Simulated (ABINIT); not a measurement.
## BAs: shift of the fundamental gap against temperature, fitted and tested on a withheld row

System: BAs, 1 B and 1 As in the cell, space group F-43m. Cell as run: a = 3.378, b = 3.378, c = 3.378 Å, angles 60.0, 60.0, 60.0°, 2 atoms. From the study “BAs: electron–phonon self-energy of the band edges in ABINIT”.

Method: DFT LDA, scalar-relativistic, plane waves, PseudoDojo norm-conserving pseudopotentials (ABINIT 10.8.3). Settings shared by all rows: cutoff 40 Ha, 24×24×24 k-mesh, fixed occupations, 4×4×4 q-mesh, fine mesh 24×24×24, 19 bands, sternheimer 1, zcut 0.01 eV, froehlich correction on. Spin–orbit coupling is left out, which can shift and split bands of the heavier elements.

Non-adiabatic Allen-Heine-Cardona theory, fixed cell.

Results; the value marked ? is withheld:

```csv
temperature (K),shift of the fundamental gap (meV)
0,-94
100,-97
200,-106
300,-120
400,-139
500,?
600,-185
700,-210
800,-236
```

**Question.** What shift of the fundamental gap should the row at temperature = 500 K hold? Fit a suitable law to the other rows.

**Law.** In a one-oscillator model the gap shift follows the Bose–Einstein number n = 1/(exp(Θ/T) − 1). A scan over Θ on the fitted rows gives the least misfit at Θ = 620 K, and the rest is a straight line in n. In symbols, ΔE = c0 + c1 n, with shift of the fundamental gap in meV.

**Fit.** Least squares on 8 rows: the means are 0.321516 for n and -148.375 for the value; the sums about the means are Sxx = 0.796389 and Sxy = -129.597. So c1 = Sxy/Sxx = -162.73 and c0 = -148.375 − c1 × 0.321516 = -96.055.

```
temperature (K)          n  computed     fit  computed − fit
              0          0       -94   -96.1             2.1
            100  0.0020336       -97   -96.4            -0.6
            200   0.047174      -106  -103.7            -2.3
            300    0.14496      -120  -119.6            -0.4
            400    0.26944      -139  -139.9             0.9
            600    0.55236      -185  -185.9             0.9
            700    0.70189      -210  -210.3             0.3
            800    0.85427      -236  -235.1            -0.9
```

An adiabatic single oscillator would have c0 = c1/2 = -81.4 meV; the fit has c0 = -96.1 meV, close to that.

**Prediction.** At temperature = 500 K, n = 0.40723, so the law predicts -162.3 meV. The computed value is -162 meV, within one unit of its last digit of the prediction. The row lies between fitted rows, so this is an interpolation. The miss is of the size of the rounding of the printed values.

Wall times in the study that this comes from, which may hold more runs than are used here (ABINIT, LDA, BAs, 2 atoms, cutoff 40 Ha, q-mesh 4×4×4), all on 4 MPI ranks of Arm Neoverse V2, shared host:

| run | k-mesh | dense mesh | wall time |
| --- | --- | --- | --- |
| phonons and first-order potentials by linear response | 8×8×8 | – | 40 min |
| electron-phonon self-energy | 24×24×24 | 24×24×24 | 2.2 min |

Each time is that of one step. Some steps read the files of earlier runs, which need not all be listed here.

[Launcher and loader lines and one remark on files are left out of these logs.]

[Logs are printed without paths, hosts, clocks, repeated set-up lines and the standing remarks that a program may print on its own settings, such as how far it seeks lower states.]

[Hosts, paths, dates, database ids (printed as entryN), source tags and the programs' standing remarks are cut or masked in the printed files.]
